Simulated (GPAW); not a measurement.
Two runs on FeS2 (Marcasite).

The database entry behind the starting cell differs from later determinations by our own check (an axis about 0.6 % short against later determinations), so it need not match the best structure at ambient conditions.

```
Fe S
1.0
     4.44000    0.00000    0.00000
     0.00000    5.39000    0.00000
     0.00000    0.00000    3.37000
Fe S
2 4
Direct
  0.00000 0.00000 0.00000
  0.50000 0.50000 0.50000
  0.20300 0.37500 0.00000
  0.29700 0.87500 0.50000
  0.79700 0.62500 0.00000
  0.70300 0.12500 0.50000
```

The cell and positions come from the Crystallography Open Database and are kept as given unless a step says otherwise.

The first (GPAW, G0W0 on LDA, PAW, 2×2×4 mesh, 95 bands, screening to 65 eV, Godby-Needs plasmon pole) moved the gap on the mesh from 0.77 eV to 1.36 eV.

What gap does the second give (GPAW, G0W0 on LDA, PAW, 2×2×4 mesh, 95 bands, screening to 65 eV, multipole)?

1.37 eV, that is +0.003 eV from the first. These two treatments agree here; that need not hold for other pole counts or grids.

These stock PAW sets were not made for GW.

In the G0W0 run levels were corrected at 3 k points alone, so a gap called «on the mesh» is the least over those, and an edge elsewhere would be missed.

Wall times in the study that this comes from, which may hold more runs than are used here (GPAW, LDA, FeS2, 6 atoms, k-mesh 2×2×4, cutoff 600 eV), all on 4 MPI ranks of Arm Neoverse V2, shared host:

| run | bands | screening cutoff | frequencies | wall time |
| --- | --- | --- | --- | --- |
| states at fixed density | 105 | – | – | 30 s |
| G0W0 | 95 | 65 eV | plasmon pole | 19 s |
| G0W0 | 95 | 65 eV | – | 24 s |

Each time is that of one step. Some steps read the files of earlier runs, which need not all be listed here.

[Paths, hosts, dates, memory and timing lines, banners, echoed tables and standing remarks are left out of the program output.]

[Logs are printed without paths, hosts, clocks, repeated set-up lines and the standing remarks that a program may print on its own settings, such as how far it seeks lower states.]

[Runs of the session that timed out or met a known fault of the program may be left out.]

[Hosts, paths, dates, database ids (printed as entryN), source tags and the programs' standing remarks are cut or masked in the printed files.]
